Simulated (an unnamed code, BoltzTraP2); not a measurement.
# ZnCdSeS: band edges, effective masses and transport, part 2 of 4

Aim: where do the bands of ZnCdSeS have their extrema, how heavy are electrons and holes, and what Seebeck coefficient follows?

unnamed code; DFT PBEsol, scalar-relativistic, plane waves, PAW.

So far, gap on the ground-state mesh (eV): step 2 (a first look on a coarse mesh) 0.471.

## Step 3: Relaxation

Gaps and masses hang on the geometry, which is therefore relaxed at this level first.

input.yaml reads:

```yaml
crystal:
  lattice:
    - [4.107523, 0.0, 0.0]
    - [-2.053761, 3.557219, 0.0]
    - [0.0, 0.0, 6.827649]
  atoms:
    - { symbol: Zn, position: [0.333333, 0.666667, 0.989503] }
    - { symbol: Cd, position: [0.0, 0.0, 0.51697] }
    - { symbol: Se, position: [0.333333, 0.666667, 0.353565] }
    - { symbol: S, position: [0.0, 0.0, 0.891962] }
kpoints:
  mp_grid: { grid: [12, 12, 6] }
hamiltonian:
  xc: pbesol
scf:
  occupations: { method: gaussian, width: 0.02 }
output:
  forces: true
  stress: true
  eigenvalues: true
  write_density: true
  write_potential: true
  elf: true
  volumetric_format: npy
relax:
  adjacent_minimum: "off"
  f_tol: 0.005
  max_steps: 80
  cell: { stress_tol: 0.05 }
```

On the command line:

```sh
$ dft run input.yaml --threads 2 --pin off --max-ram 5120MiB --backend cpu --events-out ev --progress --plain --runs-dir out
```

Numbers of over 12 decimals in the logs are rounded to 6 here.

The program printed:

```text
[...]
Crystal: 4 atoms, lattice volume = 99.761 Å³
Basis set: ecut = 420 eV, 1943 PW (Γ), exchange–correlation on 60×60×96 points (8 copies of the dense FFT grid, shifted against one another)
Bands: 33, of which v1, the nominal top of the filled ones, is band 27 counted from 1 (26 counted from 0)
Symmetry: 6 space group operations
[...]
k-points: 100 of 864 (time reversal used)
[...]
SCF iter   1: F=—  HF=-17776.466433 eV  |F-HF|=—  |Δ(HF+E_count)|=         —  Δρ=4.51e-3  dr2=2.63e-2  ethr=1.77e-3  ⟨swp⟩=6.3  Hψ=13468  notcnv=0
[...]
SCF iter   8: F=-17776.459008 eV  HF=-17776.459008 eV  |F-HF|=9.31e-8  |Δ(HF+E_count)|=   7.61e-7  Δρ=7.23e-6  dr2=5.87e-8  ethr=1.85e-10  ⟨swp⟩=12.0  Hψ=24392  notcnv=0
SCF 1 converged in 8 iterations: F = -17776.459008 eV  dr2 = 5.87e-8
[...]
relax step   1: F+E_penalty+E_count = -17776.45900801 eV  Δ(F+E_penalty+E_count) = +0.000e0 eV  max|allowed force component| = 5.971e-2 eV/Å  Δτ_max = 0.0000 Å  P = -3.345 GPa  Ω = 99.761 Å³  (8 SCF iters, dr2 threshold 1.00e-7 eV, accepted)
Crystal: 4 atoms, lattice volume = 94.060 Å³
Basis set: ecut = 420 eV, 1823 PW (Γ), exchange–correlation on 60×60×96 points (8 copies of the dense FFT grid, shifted against one another)
[...]
iter 1 solved again at ethr=8.34e-6 eV; its pass at ethr=3.10e-3 eV (dr2=4.51e-3 eV) is discarded
[...]
SCF iter   7: F=-17776.519943 eV  HF=-17776.519943 eV  |F-HF|=2.27e-7  |Δ(HF+E_count)|=   1.92e-6  Δρ=1.00e-5  dr2=1.14e-7  ethr=7.41e-10  ⟨swp⟩=10.3  Hψ=27467  notcnv=0
SCF 2 converged in 7 iterations: F = -17776.519943 eV  dr2 = 1.14e-7
  Residual-converged pass: ⟨swp⟩=1.0  Hψ=3702  notcnv=0  max |occ|·‖R‖ = 7.0e-9 eV (tolerance 1.0e-8 eV)  dr2=1.14e-7  dr2_onsite=2.06e-8  max |Δocc| = 3.9e-132
relax step   2: F+E_penalty+E_count = -17776.51994350 eV  Δ(F+E_penalty+E_count) = -6.094e-2 eV  max|allowed force component| = 2.583e-1 eV/Å  Δτ_max = 0.0173 Å  P = +0.023 GPa  Ω = 94.060 Å³  energy of the carried Pulay correction = +1.250e-3 eV  (7 SCF iters, dr2 threshold 4.00e-7 eV, accepted)
Crystal: 4 atoms, lattice volume = 93.630 Å³
[...]
SCF iter   7: F=-17776.526910 eV  HF=-17776.526910 eV  |F-HF|=3.33e-8  |Δ(HF+E_count)|=   1.14e-8  Δρ=8.18e-6  dr2=1.09e-7  ethr=7.41e-10  ⟨swp⟩=9.2  Hψ=24288  notcnv=0
SCF 3 converged in 7 iterations: F = -17776.526910 eV  dr2 = 1.09e-7
[...]
relax step   3: F+E_penalty+E_count = -17776.52690960 eV  Δ(F+E_penalty+E_count) = -6.966e-3 eV  max|allowed force component| = 4.776e-2 eV/Å  Δτ_max = 0.0311 Å  P = +0.023 GPa  Ω = 93.630 Å³  energy of the carried Pulay correction = +1.347e-3 eV  (7 SCF iters, dr2 threshold 4.00e-7 eV, accepted)
[...]
relax step   4: F+E_penalty+E_count = -17776.52716043 eV  Δ(F+E_penalty+E_count) = -2.508e-4 eV  max|allowed force component| = 8.466e-3 eV/Å  Δτ_max = 0.0048 Å  P = -0.006 GPa  Ω = 93.668 Å³  energy of the carried Pulay correction = +1.338e-3 eV  (5 SCF iters, dr2 threshold 1.43e-7 eV, accepted)
[...]
relax step   5: F+E_penalty+E_count = -17776.52717872 eV  Δ(F+E_penalty+E_count) = -1.829e-5 eV  max|allowed force component| = 3.312e-3 eV/Å  Δτ_max = 0.0012 Å  P = +0.001 GPa  Ω = 93.652 Å³  energy of the carried Pulay correction = +1.342e-3 eV  (5 SCF iters, dr2 threshold 4.48e-9 eV, accepted)
Basis set: ecut = 420 eV, 1835 PW (Γ), exchange–correlation on 54×54×90 points (8 copies of the dense FFT grid, shifted against one another)
[...]
SCF iter   7: F=-17776.525814 eV  HF=-17776.525814 eV  |F-HF|=0.00e0  |Δ(HF+E_count)|=  7.28e-12  Δρ=1.77e-7  dr2=2.16e-11  ethr=1.00e-12  ⟨swp⟩=6.0  Hψ=15776  notcnv=0
SCF 6 converged in 7 iterations: F = -17776.525814 eV  dr2 = 2.16e-11
relax step   6: F+E_penalty+E_count = -17776.52581413 eV  Δ(F+E_penalty+E_count) = +1.365e-3 eV  max|allowed force component| = 3.283e-3 eV/Å  Δτ_max = 0.0000 Å  P = +0.001 GPa  Ω = 93.652 Å³  stress off target by 6.15e-3 GPa  SCF on the basis re-selected at this cell (its energy is not comparable with the rows above)  (7 SCF iters)
basis re-selected at this cell: Δ(F+E_penalty+E_count) = +1.365e-3 eV, ΔP = -0.000 GPa vs the last step (what re-selecting the basis moved, of the pressure what is left beyond the Pulay correction that the steps carried, after the strain that the cell walked since its last selection, with what the two solves' SCF thresholds leave and, on support functions, any second-order correction that the steps lacked; it is no measure of the basis error at this ecutwfc). The dense FFT grid was sized anew with the basis: this SCF ran on 27×27×45 points, the steps before it on 30×30×48, so part of this shift can come from that change (see relax.cell in the input reference). [rest of the remark cut]
SCF converged after 7 iterations
Free energy (F): -17776.525814 eV
[...]
Internal energy: -17776.525814 eV  (E = F + TS)
E sigma→0 (E₀):  -17776.525814 eV
Fermi energy:    7.629954 eV
[...]
--- Forces (eV/Å), atoms counted from 1 ---
  atom   1  Zn    -0.00000000     0.00000000     0.00328227
  atom   2  Cd     0.00000000    -0.00000000     0.00089598
  atom   3  Se    -0.00000000     0.00000000    -0.00236309
  atom   4  S      0.00000000    -0.00000000    -0.00181654
  max |Σ_I F_I| component: 1.38e-6 eV/Å
--- Stress (GPa, compression-positive) ---
        0.003980      -0.000000      -0.000000
       -0.000000       0.003980      -0.000000
       -0.000000       0.000000      -0.006148
  P = ⅓ Tr σ = 0.0006 GPa (0.006 kbar)
--- Band table (eV; the first three rows and the last of 100) ---
  k-point 0: bands = [... 23 lower, 5.8118, 6.6886, 7.3332, 7.3332, 7.9262, 9.7839, 12.8405, 12.8405, ... 2 higher]
  k-point 1: bands = [... 23 lower, 5.8380, 6.0470, 7.2953, 7.2953, 8.4538, 9.8648, 12.7940, 12.8671, ... 2 higher]
  k-point 2: bands = [... 23 lower, 5.8944, 5.8944, 7.2155, 7.2155, 9.0335, 10.1306, 12.3715, 12.9350, ... 2 higher]
  k-point 99: bands = [... 23 lower, 3.7139, 4.6445, 5.5324, 5.7223, 10.7917, 10.8786, 12.2454, 12.7576, ... 2 higher]
--- Relaxed structure (5 steps of the walk, 5 accepted, 1 SCFs on fresh bases) ---
  F+E_penalty+E_count = -17776.52581413 eV   max|allowed force component| = 3.283e-3 eV/Å   (the final SCF, on the basis selected at the relaxed cell)
  cell:  # Å, volume = 93.6521 Å³
    - [4.010871, -2.8188248538837005e-7, 2.962572453200221e-18]
    - [-2.005435, 3.473516, -5.9251449064004485e-18]
    - [4.924477145389108e-18, -8.529446000887343e-18, 6.722172]
  atoms:
    - { symbol: Zn, position: [0.333333, 0.666667, 0.989364] }
    - { symbol: Cd, position: [1.8503725900345803e-17, -2.7630114743457913e-17, 0.519010] }
    - { symbol: Se, position: [0.333333, 0.666667, 0.351693] }
    - { symbol: S, position: [1.8503725900345816e-17, -2.77572853822696e-17, 0.891934] }
```

Run time: 45 s. Hardware: 2 threads of Intel Xeon 6975P-C (Granite Rapids), shared host; peak memory 0.65 GiB; 89 s of CPU time.

Relaxation path:

| step | energy less that of the first step (eV) | largest force component (eV/Å) | pressure (GPa) | volume (Å³) |
| --- | --- | --- | --- | --- |
| 1 | 0.0000 | 0.0597 | -3.34 | 99.76 |
| 2 | -0.0609 | 0.2583 | 0.02 | 94.06 |
| 3 | -0.0679 | 0.0478 | 0.02 | 93.63 |
| 4 | -0.0682 | 0.0085 | -0.01 | 93.67 |
| 5 | -0.0682 | 0.0033 | 0.00 | 93.65 |
| 6* | -0.0668 | 0.0033 | 0.00 | 93.65 |

Relaxation steps marked * repeat the geometry before them on a plane-wave basis chosen anew for their cell, so energy and pressure can jump there.

The run keeps the 6 symmetry operations that it works with, so distortions that break them were not tested.

| conventional cell, symmetrised | before | after | change |
| --- | --- | --- | --- |
| a (Å) | 4.108 | 4.011 | -2.4 % |
| b (Å) | 4.108 | 4.011 | -2.4 % |
| c (Å) | 6.828 | 6.722 | -1.5 % |
| volume (Å³/atom) | 24.94 | 23.41 | -6.1 % |

The atoms that moved most (Å, as changes of fractional coordinates times the final cell):

| atom | dx | dy | dz | length |
| --- | --- | --- | --- | --- |
| Cd2 | 0.000 | 0.000 | 0.014 | 0.014 |
| Se3 | 0.000 | 0.000 | -0.013 | 0.013 |

Final coordinates:

```xyz
4
Lattice="4.0109 0.0000 0.0000 -2.0054 3.4735 0.0000 0.0000 0.0000 6.7222" Properties=species:S:1:pos:R:3 pbc="T T T"
Zn    0.0000    2.3157    6.6507
Cd    0.0000    0.0000    3.4889
Se    0.0000    2.3157    2.3641
S     0.0000    0.0000    5.9957
```

This step gave:

```
free energy                         : -17776.5258 eV
pressure                            : 6.04e-4 GPa
energy per atom                     : -4444.1315 eV
volume per atom                     : 23.41 Å³
gap on the ground-state mesh        : 0.5930 eV
direct gap on the ground-state mesh : 0.5930 eV
```

Valence density in the ac plane at fractional y = 0.667, with atoms of Zn and Se within 0.2 Å of it. It is the smooth field of the valence electrons, not physical close to the nuclei.

Values in e/Å³, 23 rows by 14 columns, each cell a mean:
```
 0  0  1  5 24 24  5  1  0  0  0  0  0  0
 0  0  1  2  6  6  2  1  0  0  0  0  0  0
 0  0  0  0  1  1  0  0  0  0  0  0  0  0
 0  0  0  0  0  0  0  0  0  0  0  0  0  0
 0  0  0  0  0  0  0  0  0  0  0  0  0  0
 0  0  0  0  0  0  0  0  0  0  0  0  0  0
 0  0  0  0  0  0  0  0  0  0  0  0  0  0
 0  0  0  0  0  0  0  0  0  0  0  0  0  0
 0  0  0  0  0  0  0  0  0  0  0  0  0  0
 0  0  0  0  0  0  0  0  0  0  0  0  0  0
 0  0  0  0  0  0  0  0  0  0  0  0  0  0
 0  0  0  1  1  1  1  0  0  0  0  0  0  0
 0  0  1  2  3  3  2  1  0  0  0  0  0  0
 0  1  1  5 17 17  5  1  1  0  0  0  0  0
 0  1  2  9 33 33  9  2  1  0  0  0  0  0
 0  0  1  6 19 19  6  1  0  0  0  0  0  0
 0  0  1  2  5  5  2  1  0  0  0  0  0  0
 0  0  0  1  1  1  1  0  0  0  0  0  0  0
 0  0  0  0  1  1  0  0  0  0  0  0  0  0
 0  0  0  0  0  0  0  0  0  0  0  0  0  0
 0  0  0  1  1  1  1  0  0  0  0  0  0  0
 0  0  1  2  9  9  2  1  0  0  0  0  0  0
 0  0  1  6 28 28  6  1  0  0  0  0  0  0
```
Columns run along a (4.0 Å), rows up along c (6.7 Å). Atoms in or near the plane, at fractional coordinates: Zn at (0.33, 0.99), Se at (0.33, 0.35).

Electrostatic potential energy in the ac plane at fractional y = 0.667, with atoms of Zn and Se within 0.2 Å of it. With pseudopotentials it is smooth inside the atoms' cores, unlike the true potential.

Values in eV, 23 rows by 14 columns, each cell a mean:
```
  8   3 -17 -27 -29 -29 -27 -17   3   8   9   9   9   9
  8   5 -10 -22 -28 -28 -22 -10   5   8   8   8   8   8
  9   8   3  -6 -14 -14  -6   3   8   9   8   8   8   8
 10   9   8   5   3   3   5   8   9  10   9   9   9   9
 11  11  10   9   8   8   9  10  11  11  10  10  10  10
 11  11  11  11  10  10  11  11  11  11  11  11  11  11
 11  11  11  11  11  11  11  11  11  11  11  10  10  11
 10  11  11  11  11  11  11  11  11  10  10   9   9  10
  9  10  11  11  11  11  11  11  10   9   8   8   8   8
  9  10  10  10  10  10  10  10  10   9   7   6   6   7
  8   9   9   7   6   6   7   9   9   8   6   5   5   6
  8   8   4  -2  -7  -7  -2   4   8   8   7   5   5   7
  8   6  -5 -12 -10 -10 -12  -6   5   8   8   7   7   8
  8   2 -12  -8  -1  -1  -8 -12   2   8   9   9   9   9
  8   0 -12  -4   2   2  -4 -12  -1   8  10  10  10  10
  9   1 -12  -7   0   0  -7 -12   1   9  11  11  11  11
 10   6  -7 -12  -8  -8 -12  -7   6  10  11  12  12  11
 11   9   4  -4  -9  -9  -4   4   9  11  12  12  12  12
 11  10   8   5   3   3   5   8  10  11  12  12  12  12
 11   9   7   4   0   0   4   7   9  11  12  12  12  12
 10   8   1  -9 -17 -17  -9   1   8  10  11  12  12  11
  9   5 -12 -24 -29 -29 -24 -12   5   9  11  11  11  11
  8   2 -18 -27 -29 -29 -28 -18   2   8  10  10  10  10
```
Columns run along a (4.0 Å; values clipped at the 3rd and 97th percentile), rows up along c (6.7 Å). Atoms in or near the plane, at fractional coordinates: Zn at (0.33, 0.99), Se at (0.33, 0.35).

ELF in the ac plane at fractional y = 0.667, with atoms of Zn and Se within 0.2 Å of it. It is the smooth field of the valence electrons, not physical close to the nuclei.

Ten even steps from '_' (0.00) to '@' (0.81), each cell a mean:
```
==::..________..::==##%%%%##
++::....____....::++%%%%%%%%
**--::::....::::--**%%%%%%%%
++--::..::::..::--++########
==::............::==++****++
::..____________..::--====--
..________________....::::..
..________________..........
......................::::..
..::--========--::..::::::::
::--**########**--::::::::::
--**%%%%%%%%%%%%**--::::::::
++%%@@@@####@@@@%%++::....::
**@@@@##====##@@@@**--....--
##@@@@**....**@@@@##--....--
##@@@@##----##@@@@##--....--
**%%@@@@%%%%@@@@%%**::____::
==##@@@@@@@@@@@@##==..____..
::==####%%%%####==::________
..::------------::..________
....::::....::::............
::::::________::::::--------
--::..________..::--++****++
```
Columns run along a (4.0 Å), rows up along c (6.7 Å). Atoms in or near the plane, at fractional coordinates: Zn at (0.33, 0.99), Se at (0.33, 0.35).

## Step 4: Tight relaxation

The runs that follow take small differences, which need a base closer to rest than an ordinary relaxation gives.

input.yaml reads:

```yaml
crystal:
  lattice:
    - [4.010871083, -2.819e-07, 0.0]
    - [-2.0054352974, 3.4735163901, 0.0]
    - [0.0, 0.0, 6.7221720113]
  atoms:
    - { symbol: Zn, position: [0.3333333333, 0.6666666667, 0.9893637334] }
    - { symbol: Cd, position: [0.0, 0.0, 0.5190095205] }
    - { symbol: Se, position: [0.3333333333, 0.6666666667, 0.3516925404] }
    - { symbol: S, position: [0.0, 0.0, 0.8919342056] }
kpoints:
  mp_grid: { grid: [12, 12, 6] }
hamiltonian:
  xc: pbesol
scf:
  occupations: { method: fixed }
output:
  forces: true
  stress: true
  eigenvalues: true
relax:
  adjacent_minimum: "off"
  f_tol: 0.001
  max_steps: 60
  cell: { stress_tol: 0.01 }
```

The program printed:

```text
[...]
Crystal: 4 atoms, lattice volume = 93.652 Å³
Basis set: ecut = 420 eV, 1835 PW (Γ), exchange–correlation on 54×54×90 points (8 copies of the dense FFT grid, shifted against one another)
Bands: 33, of which v1, the nominal top of the filled ones, is band 27 counted from 1 (26 counted from 0)
Symmetry: 6 space group operations
[...]
k-points: 100 of 864 (time reversal used)
[...]
--- Relaxed structure (3 steps of the walk, 3 accepted, 1 SCFs on fresh bases) ---
[...]
cell:  # Å, volume = 93.6533 Å³
    - [4.010864, -2.818806938692306e-7, 0]
    - [-2.005432, 3.473510, 0]
    - [0, 0, 6.722278]
  atoms:
    - { symbol: Zn, position: [0.333333, 0.666667, 0.989421] }
    - { symbol: Cd, position: [0, -2.775557561562891e-17, 0.519015] }
    - { symbol: Se, position: [0.333333, 0.666667, 0.351669] }
    - { symbol: S, position: [0, -2.7755575615628904e-17, 0.891896] }
[key lines of the parts left out:]
SCF converged after 8 iterations
Free energy (F): -17776.525815 eV
Fermi energy:    7.332745 eV
P = ⅓ Tr σ = 0.0005 GPa (0.005 kbar)
```

Run time: 26 s. Hardware: 2 threads; peak memory 0.61 GiB.

Little changed from the start: no atom moved by 0.005 Å and no cell edge by 0.1 %.

Numbers from this step:

| Quantity | Value |
| --- | --- |
| pressure | 4.92e-4 GPa |
| gap on the ground-state mesh | 0.5936 eV |
| direct gap on the ground-state mesh | 0.5936 eV |

## Step 5: Band mesh and path

Transport needs the bands over the whole zone. They are solved at fixed density on 18×18×10 points, with empty bands.

input.yaml reads:

```yaml
crystal:
  lattice:
    - [4.0108638717, -2.819e-07, 0.0]
    - [-2.0054316917, 3.473510145, 0.0]
    - [0.0, 0.0, 6.7222779546]
  atoms:
    - { symbol: Zn, position: [0.3333333333, 0.6666666667, 0.989420726] }
    - { symbol: Cd, position: [0.0, 0.0, 0.5190145799] }
    - { symbol: Se, position: [0.3333333333, 0.6666666667, 0.3516685975] }
    - { symbol: S, position: [0.0, 0.0, 0.8918960966] }
kpoints:
  mp_grid: { grid: [12, 12, 6] }
  band_path:
    path:
      - [[0.0, 0.0, 0.0], [0.5, 0.0, 0.0], [0.33333333, 0.33333333, 0.0], [0.0, 0.0, 0.0], [0.0, 0.0, 0.5], [0.5, 0.0, 0.5], [0.33333333, 0.33333333, 0.5], [0.0, 0.0, 0.5]]
      - [[0.5, 0.0, 0.5], [0.5, 0.0, 0.0]]
      - [[0.33333333, 0.33333333, 0.5], [0.33333333, 0.33333333, 0.0]]
    npoints: 8
hamiltonian:
  xc: pbesol
scf:
  occupations: { method: gaussian, width: 0.01 }
  n_extra_bands: 10
output:
  eigenvalues: true
  boltztrap: { nscf_kmesh: [18, 18, 10] }
checkpoint:
  read: start.run
  write: ck
  compress: false
  write_wavefunctions: false
  write_every: 100000
```

The program printed:

```text
Warning: checkpoint.read: basis.xc_grid differs: saved 2, current 1 (points along each axis for each point of the dense box; where the key is left out runs that use forces, runs that use the stress, dielectric runs by a finite field, finite-displacement phonons, runs of phonons.displacement_patterns under a GGA or a meta-GGA, phonons by method: dfpt, dielectric runs by the response, runs on support functions, runs on [...]
[...]
Crystal: 4 atoms, lattice volume = 93.653 Å³
Basis set: ecut = 420 eV, 1835 PW (Γ)
Bands: 37, of which v1, the nominal top of the filled ones, is band 27 counted from 1 (26 counted from 0)
Symmetry: 6 space group operations
[...]
k-points: 100 of 864 (time reversal used)
[...]
SCF iter   3: F=-17776.525842 eV  HF=-17776.525842 eV  |F-HF|=1.82e-11  |Δ(HF+E_count)|=  3.64e-12  Δρ=3.29e-7  dr2=4.16e-11  ethr=1.00e-12  ⟨swp⟩=1.0  Hψ=8389  notcnv=0
SCF 1 converged in 3 iterations: F = -17776.525842 eV  dr2 = 4.16e-11
[...]
NSCF: frozen V_eff on 75 k-points
[...]
SCF converged after 3 iterations
Free energy (F): -17776.525842 eV
[...]
Internal energy: -17776.525842 eV  (E = F + TS)
E sigma→0 (E₀):  -17776.525842 eV
Fermi energy:    7.629581 eV
[...]
--- Band table (eV; the first three rows and the last of 100) ---
  k-point 0: bands = [... 23 lower, 5.8121, 6.6882, 7.3327, 7.3327, 7.9263, 9.7841, 12.8409, 12.8409, ... 6 higher]
  k-point 1: bands = [... 23 lower, 5.8383, 6.0465, 7.2947, 7.2947, 8.4541, 9.8649, 12.7940, 12.8676, ... 6 higher]
  k-point 2: bands = [... 23 lower, 5.8948, 5.8948, 7.2148, 7.2148, 9.0342, 10.1304, 12.3717, 12.9355, ... 6 higher]
  k-point 99: bands = [... 23 lower, 3.7148, 4.6441, 5.5320, 5.7215, 10.7912, 10.8785, 12.2448, 12.7585, ... 6 higher]
```

The job ended after 22 s (2 threads; peak memory 0.83 GiB; 44 s of CPU time).

Electronic bands along the path, in eV, zero at the Fermi level of the run; v1 is the highest filled band, c1 the lowest empty one:

| point | v4 | v3 | v2 | v1 | c1 | c2 | c3 | c4 |
| --- | --- | --- | --- | --- | --- | --- | --- | --- |
| Γ | -1.82 | -0.94 | -0.30 | -0.30 | 0.30 | 2.15 | 5.21 | 5.21 |
| halfway | -2.65 | -2.43 | -1.31 | -0.75 | 2.09 | 3.19 | 4.62 | 5.47 |
| M | -3.76 | -2.94 | -2.32 | -1.17 | 2.41 | 3.10 | 4.06 | 5.86 |
| halfway | -3.83 | -3.29 | -2.43 | -1.84 | 3.35 | 3.50 | 4.12 | 5.83 |
| K | -4.30 | -3.04 | -2.71 | -2.42 | 3.21 | 4.27 | 4.58 | 6.21 |
| halfway | -3.14 | -2.63 | -1.47 | -1.14 | 2.56 | 3.85 | 4.48 | 4.82 |
| Γ | -1.82 | -0.94 | -0.30 | -0.30 | 0.30 | 2.15 | 5.21 | 5.21 |
| halfway | -1.76 | -1.76 | -0.37 | -0.37 | 1.16 | 2.35 | 4.94 | 5.27 |
| A | -1.70 | -1.70 | -0.46 | -0.46 | 1.58 | 2.71 | 4.56 | 5.35 |
| halfway | -2.58 | -2.25 | -1.98 | -1.02 | 2.58 | 3.18 | 4.16 | 5.23 |
| L | -2.72 | -2.39 | -2.19 | -1.51 | 2.11 | 2.46 | 3.74 | 4.83 |
| halfway | -3.39 | -2.52 | -2.15 | -1.89 | 2.75 | 2.92 | 4.21 | 5.30 |
| H | -3.92 | -2.98 | -2.10 | -1.91 | 3.16 | 3.25 | 4.62 | 5.13 |
| halfway | -2.65 | -2.50 | -1.99 | -1.49 | 2.93 | 3.48 | 4.20 | 5.22 |
| A | -1.70 | -1.70 | -0.46 | -0.46 | 1.58 | 2.71 | 4.56 | 5.35 |
| jump to L | -2.72 | -2.39 | -2.19 | -1.51 | 2.11 | 2.46 | 3.74 | 4.83 |
| halfway | -3.21 | -2.84 | -2.06 | -1.33 | 2.08 | 2.86 | 4.18 | 5.15 |
| M | -3.76 | -2.94 | -2.32 | -1.17 | 2.41 | 3.10 | 4.06 | 5.86 |
| jump to H | -3.92 | -2.98 | -2.10 | -1.91 | 3.16 | 3.25 | 4.62 | 5.13 |
| halfway | -4.14 | -2.67 | -2.55 | -2.31 | 3.74 | 3.82 | 3.83 | 5.36 |
| K | -4.30 | -3.04 | -2.71 | -2.42 | 3.21 | 4.27 | 4.58 | 6.21 |

The path shows a direct gap of 0.59 eV (valence top at Γ, conduction bottom at Γ).

[end of part 2 of 4]

[Launcher and loader lines and one remark on files are left out of these logs.]

[Logs are printed without paths, hosts, clocks, repeated set-up lines and the standing remarks that a program may print on its own settings, such as how far it seeks lower states.]

[Hosts, paths, dates, database ids (printed as entryN), source tags and the programs' standing remarks are cut or masked in the printed files.]
